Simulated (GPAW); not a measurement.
**How the form of the self-energy moves the gap of LiF (Griceite)**

How much does the gap of LiF (Griceite) depend on the approximation to the self-energy?

Program: GPAW 26.7.0. Level of theory: PBE and many-body steps on it, plane waves. Results are calculated unless marked as measured.

### 1. Set-up

Symmetry: Fm-3m, No. 225, cubic system. The conventional cell has a = 4.028 Å, b = 4.028 Å, c = 4.028 Å, α = 90.00°, β = 90.00°, γ = 90.00°. Li has 6 F at 2.01 Å nearest. Nearest to F lie 6 Li at 2.01 Å. Farther neighbours and most contacts between anions are not listed.

Coordinates:

```cif
data_structure
_symmetry_space_group_name_H-M 'Fm-3m'
_symmetry_Int_Tables_number 225
_cell_length_a 4.0280
_cell_length_b 4.0280
_cell_length_c 4.0280
_cell_angle_alpha 90.000
_cell_angle_beta 90.000
_cell_angle_gamma 90.000
_cell_volume 65.35
loop_
_atom_site_label
_atom_site_type_symbol
_atom_site_symmetry_multiplicity
_atom_site_Wyckoff_symbol
_atom_site_fract_x
_atom_site_fract_y
_atom_site_fract_z
_atom_site_occupancy
Li1 Li 4 a 0.00000 0.00000 0.00000 1
F1 F 4 b 0.50000 0.00000 0.00000 1
```

The cell and positions come from the Crystallography Open Database and are kept as given unless a step says otherwise.

### 2. Empty states on the mesh, 8×8×8 mesh, 95 bands

This step: GPAW 26.7.0; DFT, PBE, plane waves, PAW.

The sums over transitions need many empty states on a uniform mesh; this step solves for them.

Contents of run.py:

```python
import json
import numpy as np
from gpaw.mpi import world
from gpaw import GPAW

calc = GPAW('gs.gpw').fixed_density(kpts={'size': (8, 8, 8), 'gamma': True},
    parallel={'domain': 1, 'band': 1},
    txt='nscf.txt')
calc.diagonalize_full_hamiltonian(nbands=95)
calc.write('full.gpw', mode='all')
res = {}
kpts = calc.get_ibz_k_points()
res['kpts'] = kpts
res['eigenvalues'] = [calc.get_eigenvalues(kpt=k) for k in range(len(kpts))]
res['n_electrons'] = calc.get_number_of_electrons()

if world.rank == 0:
    with open('result.json', 'w') as f:
        json.dump(res, f, default=lambda x: x.tolist())
```

Launch:

```sh
$ mpirun -n 4 gpaw python run.py
```

Numbers of over 12 decimals in the logs are rounded to 6 here.

Log:

```text
Diagonalizing LCAO Hamiltonian
Converting LCAO to pw mode
convergence criteria:
- Maximum integral of absolute [eigenst]ate change: 4e-08 eV^2 / valence electron
maximum number of iterations: 100

SCF iterations
|iter     |     time |      energy | eigst |  dens |
|iter:   1|  |             | +2.04 |       |
|iter:   2|  |             | +0.09 |       |
|iter:   3|  |             | -1.86 |       |
|iter:   4|  |             | -3.94 |       |
|iter:   5|  |             | -5.72 |       |
|iter:   6|  |             | -7.37 |       |
|iter:   7|  |             | -8.73c|       |
SCF steps: 7
  __  _  _
 | _ |_)|_||  |
 |__||  | ||/\| - 26.7.0

Input parameters:
  mode=PW(ecut=600.0),
  convergence={'density': 1e-06, 'bands': -3},
  gpts=array([18, 18, 18]),
  kpts=MonkhorstPack(size=(8, 8, 8), gamma=True),
  maxiter=100,
  nbands=11,
  occupations=Occupations(name='fermi-dirac', width=0.001, fixmagmom=False),
  parallel={'domain': 1, 'band': 1},
  xc=XC(name='PBE')
Matrix size: 560x560
# Writing to full.gpw (mode='all')
  [... matrices ...]

timing:  # [seconds]
  Total: 1.180  # ━━━━━━━━━━━━━━━━━━━━━━━━━━━━━━━━━━━━━━━━━━━━━━━━━━━━━━━━━━━
```

It took 4.5 s on 4 MPI ranks of Intel Xeon 6975P-C (Granite Rapids), shared host; peak memory 0.76 GiB; 17 s of CPU time.

This step gave:

```
gap                                                           : 9.070 eV
k of the valence top                                          : 0, 0, 0
k of the conduction bottom                                    : 0, 0, 0
least direct gap                                              : 9.070 eV
k points computed                                             : 29
lowest point of the top converged band, above the valence top : 172.8790 eV
```

On this mesh the gap is 9.070 eV.

### 3. G0W0, Godby-Needs plasmon pole

Now the one-shot GW correction: screening in the RPA, then the self-energy of the levels asked for.

This step: G0W0 with a vertex from the rALDA kernel on PBE, plane waves, PAW.

Contents of run.py:

```python
import json
import numpy as np
from gpaw.mpi import world
from gpaw.response.g0w0 import G0W0

gw = G0W0('full.gpw',
    filename='gw',
    kpts=[0],
    bands=(2, 6),
    ecut=175,
    nbands=85,
    integrate_gamma='WS',
    ppa=True,
    xc='rALDA',
    fxc_mode=None,
    fxc_modes=['GWP', 'GWS', 'GWG'],
    do_GW_too=True)
gw.calculate()
res = {mode: {k: v for k, v in r.items() if k != 'sigma_eskwn'}
       for mode, r in gw.all_results.items()}

if world.rank == 0:
    with open('result.json', 'w') as f:
        json.dump(res, f, default=lambda x: x.tolist())
```

Launch:

```sh
$ mpirun -n 4 gpaw python run.py
```

Log:

```text
Using integrator: PointIntegrator
FrequencyGridDescriptor(from 0.000+0.000j to 0.000+27.211j eV, 2 points)
Nonperiodic BCs:  [False False False]
Using integrator: PointIntegrator
FrequencyGridDescriptor(from 0.000+0.000j to 0.000+27.211j eV, 2 points)
Nonperiodic BCs:  [False False False]
  ___  _ _ _
 |   || | | |
 | | || | | |
 |__ ||_____|
 |___|

BZ k-points: Symmetries present (total): 48

  [... matrices ...]
512 k-points: 8 x 8 x 8 Monkhorst-Pack grid + [1/16,1/16,1/16]
29 k-points in the irreducible part of the Brillouin zone
       k-points in crystal coordinates                weights
   0:     0.00000000    0.00000000    0.00000000          1/512
   1:     0.12500000    0.12500000    0.00000000          6/512
   2:     0.12500000    0.12500000    0.12500000          8/512
   3:     0.25000000    0.12500000    0.12500000         12/512
   4:     0.25000000    0.25000000    0.00000000          6/512
   5:     0.25000000    0.25000000    0.12500000         24/512
   6:     0.25000000    0.25000000    0.25000000          8/512
   7:     0.37500000    0.25000000   -0.37500000         24/512
   8:     0.37500000    0.25000000    0.12500000         24/512
   9:     0.37500000    0.25000000    0.25000000         24/512
          ...
  28:     0.50000000    0.50000000    0.50000000          4/512

Distributing spins, k-points and bands (1 x 1 x 4) over 4 processes
Number of blocks: 1

Quasi particle states:
k-points (IBZ indices): [0]
Band range: (2, 6)
  [... matrices ...]
Computational parameters:
Plane wave cut-off: 175 eV
Number of bands: 85
Coulomb cutoff: None
Broadening: 0.1 eV

fxc modes: GW, GWG, GWP, GWS
Kernel: rALDA
Using Godby-Needs plasmon-pole approximation:
  Fitting energy: i*E0, E0 = 1.000 Hartree
Summing all q:

Calculating screened Coulomb potential
No Coulomb truncation
FrequencyGridDescriptor(from 0.000+0.000j to 0.000+27.211j eV, 2 points)
Removing empty qpoint cache files...

Calculating chi0 body with:
    Ground state adapter containing:
    Number of spins: 1
    Number of kpoints: 512
    Number of irreducible kpoints: 29
    Number of completely occupied states: 4
    Number of partially occupied states: 4
    Occupied states memory: 0.35595703125 M / cpu

    Linear response parametrization:
    q_c: [0.0, 0.0, 0.0]
    Number of frequency points: 2
    Planewave cutoff: 175.0
    Number of bands: 85
    Number of planewaves: 65
    Broadening (eta): 1e-06
    comm.size: 4
    kncomm.size: 4
    blockcomm.size: 1

    Memory estimate of potentially large arrays:
        chi0_wGG: 0.128937 M / cpu
Integrating chi0 body.

Symmetries of q_c:
    Direct symmetries (Uq -> q): 48
    Indirect symmetries (TUq -> q): 0
In total 48 allowed symmetries.

  [... matrices ...]
29 groups of equivalent kpoints. 94.3359375% reduction.

Integral kind: response function
Integrating chi0 head and wings.

Symmetries of q_c:
    Direct symmetries (Uq -> q): 48
    Indirect symmetries (TUq -> q): 0
In total 48 allowed symmetries.

  [... matrices ...]
29 groups of equivalent kpoints. 94.3359375% reduction.

Integral kind: response function wings
Calculating rALDA kernel at 175.0 eV cutoff
q point 0 complete
q point 1 complete
q point 2 complete
q point 3 complete
q point 4 complete
q point 5 complete
[...]
q point 12 complete
q point 13 complete
q point 14 complete
[... the further q-points ...]

Results:
f:      Occupation numbers
eps:     KS-eigenvalues [eV]
vxc:     KS vxc [eV]
exx:     Exact exchange [eV]
sigma:   Self-energies [eV]
dsigma:  Self-energy derivatives
Z:       Renormalization factors
qp:      QP-energies [eV]

k-point 0 (0): (0.000, 0.000, 0.000)                GWP
band       f     eps     vxc     exx   sigma  dsigma       Z      qp
                                                                  GWP
   2   1.000  -0.676 -24.228 -31.855   4.816  -0.239   0.807  -2.944
   3   1.000  -0.676 -24.228 -31.855   4.816  -0.239   0.807  -2.944
   4   0.000   8.393 -12.400  -7.510  -3.133  -0.131   0.884   9.947
   5   0.000  23.528  -9.361  -2.968  -4.077  -0.130   0.885  25.577
                                                                  GWS
   2   1.000  -0.676 -24.228 -31.855   4.507  -0.203   0.832  -3.270
   3   1.000  -0.676 -24.228 -31.855   4.507  -0.203   0.832  -3.270
[...]
GWG
[...]
GW
[...]
3   1.000  -0.676 -24.228 -31.855   4.521  -0.221   0.819  -3.220
   4   0.000   8.393 -12.400  -7.510  -2.997  -0.122   0.891  10.081
   5   0.000  23.528  -9.361  -2.968  -3.826  -0.145   0.873  25.769
```

Run time: 2 min. Hardware: 4 MPI ranks; peak memory 1.3 GiB; 8.1 min of CPU time.

Numbers from this step:

```yaml
gap_with_the_vertex_in_the_polarisability: 12.89 eV
gap_with_the_vertex_in_the_self_energy: 13.78 eV
gap_with_the_vertex_in_both: 13.39 eV
g0w0_gap_on_the_points_computed: 13.30 eV
least_direct_g0w0_gap_on_the_computed_points: 13.30 eV
z_at_the_valence_top: 0.8192
z_at_the_conduction_bottom: 0.8912
starting_gap_on_the_mesh: 9.070 eV
k_of_the_valence_top: 0, 0, 0
k_of_the_conduction_bottom: 0, 0, 0
```

The gap on the mesh goes from 9.07 eV to 13.30 eV, a correction of +4.23 eV.

### 4. G0W0 with rALDA vertex

Edit run.py of step 3 so:

```diff
@@ -9,4 +9,4 @@
     bands=(2, 6),
-    ecut=175,
-    nbands=85,
+    ecut=105,
+    nbands=39,
     integrate_gamma='WS',
@@ -14,5 +14,3 @@
     xc='rALDA',
-    fxc_mode=None,
-    fxc_modes=['GWP', 'GWS', 'GWG'],
-    do_GW_too=True)
+    fxc_mode='GWG')
 gw.calculate()
```

Launch:

```sh
$ mpirun -n 4 gpaw python run.py
```

Log:

```text
Using integrator: PointIntegrator
FrequencyGridDescriptor(from 0.000+0.000j to 0.000+27.211j eV, 2 points)
Nonperiodic BCs:  [False False False]
Using integrator: PointIntegrator
FrequencyGridDescriptor(from 0.000+0.000j to 0.000+27.211j eV, 2 points)
Nonperiodic BCs:  [False False False]
  ___  _ _ _
 |   || | | |
 | | || | | |
 |__ ||_____|
 |___|

BZ k-points: Symmetries present (total): 48

  [... matrices ...]
512 k-points: 8 x 8 x 8 Monkhorst-Pack grid + [1/16,1/16,1/16]
29 k-points in the irreducible part of the Brillouin zone
       k-points in crystal coordinates                weights
   0:     0.00000000    0.00000000    0.00000000          1/512
   1:     0.12500000    0.12500000    0.00000000          6/512
   2:     0.12500000    0.12500000    0.12500000          8/512
[...]
9:     0.37500000    0.25000000    0.25000000         24/512
          ...
  28:     0.50000000    0.50000000    0.50000000          4/512

Distributing spins, k-points and bands (1 x 1 x 4) over 4 processes
Number of blocks: 1

Quasi particle states:
k-points (IBZ indices): [0]
Band range: (2, 6)
  [... matrices ...]
Computational parameters:
Plane wave cut-off: 105 eV
Number of bands: 39
Coulomb cutoff: None
Broadening: 0.1 eV

fxc modes: GWG
Kernel: rALDA
Using Godby-Needs plasmon-pole approximation:
  Fitting energy: i*E0, E0 = 1.000 Hartree
Summing all q:

Calculating screened Coulomb potential
No Coulomb truncation
FrequencyGridDescriptor(from 0.000+0.000j to 0.000+27.211j eV, 2 points)
Removing empty qpoint cache files...

Calculating chi0 body with:
    Ground state adapter containing:
    Number of spins: 1
    Number of kpoints: 512
    Number of irreducible kpoints: 29
    Number of completely occupied states: 4
    Number of partially occupied states: 4
    Occupied states memory: 0.35595703125 M / cpu

    Linear response parametrization:
    q_c: [0.0, 0.0, 0.0]
    Number of frequency points: 2
    Planewave cutoff: 105.0
    Number of bands: 39
    Number of planewaves: 51
    Broadening (eta): 1e-06
    comm.size: 4
    kncomm.size: 4
    blockcomm.size: 1

    Memory estimate of potentially large arrays:
        chi0_wGG: 0.079376 M / cpu
Integrating chi0 body.

Symmetries of q_c:
    Direct symmetries (Uq -> q): 48
    Indirect symmetries (TUq -> q): 0
In total 48 allowed symmetries.

  [... matrices ...]
29 groups of equivalent kpoints. 94.3359375% reduction.

Integral kind: response function
Integrating chi0 head and wings.

Symmetries of q_c:
    Direct symmetries (Uq -> q): 48
    Indirect symmetries (TUq -> q): 0
In total 48 allowed symmetries.

  [... matrices ...]
29 groups of equivalent kpoints. 94.3359375% reduction.

Integral kind: response function wings
Calculating rALDA kernel at 105.0 eV cutoff
q point 0 complete
q point 1 complete
q point 2 complete
[...]
q point 13 complete
q point 14 complete
[... the further q-points ...]

Results:
f:      Occupation numbers
eps:     KS-eigenvalues [eV]
vxc:     KS vxc [eV]
exx:     Exact exchange [eV]
sigma:   Self-energies [eV]
dsigma:  Self-energy derivatives
Z:       Renormalization factors
qp:      QP-energies [eV]

k-point 0 (0): (0.000, 0.000, 0.000)                GWG
band       f     eps     vxc     exx   sigma  dsigma       Z      qp
                                                                  GWG
   2   1.000  -0.676 -24.228 -31.855   4.915  -0.212   0.825  -2.913
   3   1.000  -0.676 -24.228 -31.855   4.915  -0.212   0.825  -2.913
   4   0.000   8.393 -12.400  -7.510  -2.673  -0.110   0.901  10.391
   5   0.000  23.528  -9.361  -2.968  -3.349  -0.130   0.885  26.221
```

Run time: 38 s. Hardware: 4 MPI ranks; peak memory 0.99 GiB; 2.5 min of CPU time.

Numbers from this step:

```
quasiparticle gap on the points computed              : 13.30 eV
least direct quasiparticle gap on the computed points : 13.30 eV
Z at the valence top                                  : 0.8252
Z at the conduction bottom                            : 0.9008
starting gap on the mesh                              : 9.070 eV
k of the valence top                                  : 0, 0, 0
k of the conduction bottom                            : 0, 0, 0
```

Against G0W0 in GPAW (8×8×8 mesh, 85 bands, screening to 175 eV, Godby-Needs plasmon pole), the gap moves by +0.004 eV.

### 5. Side by side

Times are wall times on 4 MPI ranks of Intel Xeon 6975P-C (Granite Rapids), shared host, good to a factor of about two.

```csv
run,mesh,bands,screening cutoff (eV),DFT gap (eV),gap on the mesh (eV),direct (eV),time
"G0W0, Godby-Needs plasmon pole",8×8×8,85,175,9.070,13.301,13.301,2 min
G0W0 with rALDA vertex,8×8×8,39,105,9.070,13.304,13.304,38 s
```

### 6. Results

```json
{
 "G0W0, Godby-Needs plasmon pole": "13.301 eV",
 "G0W0 with rALDA vertex": "13.304 eV",
 "known limits": "not at the basis limit"
}
```

G0W0 with rALDA vertex: +0.004 eV against G0W0, Godby-Needs plasmon pole, at other bands or cutoff, so not like for like. With the rALDA kernel as a vertex the gap is 12.89 eV (in the polarisability), 13.78 eV (in the self-energy) and 13.39 eV (in both), against 13.30 eV without. Bands and cutoff are finite, so the gap is not at the basis limit. The miss can reach some tenths of an eV and take either sign; the mesh is an error of its own. These stock PAW sets were not made for GW. In the G0W0 runs levels were corrected at 1 k point alone, so a gap called «on the mesh» is the least over those, and an edge elsewhere would be missed.

[Paths, hosts, dates, memory and timing lines, banners, echoed tables and standing remarks are left out of the program output.]

[Logs are printed without paths, hosts, clocks, repeated set-up lines and the standing remarks that a program may print on its own settings, such as how far it seeks lower states.]

[Runs of the session that timed out or met a known fault of the program may be left out.]

[Hosts, paths, dates, database ids (printed as entryN), source tags and the programs' standing remarks are cut or masked in the printed files.]
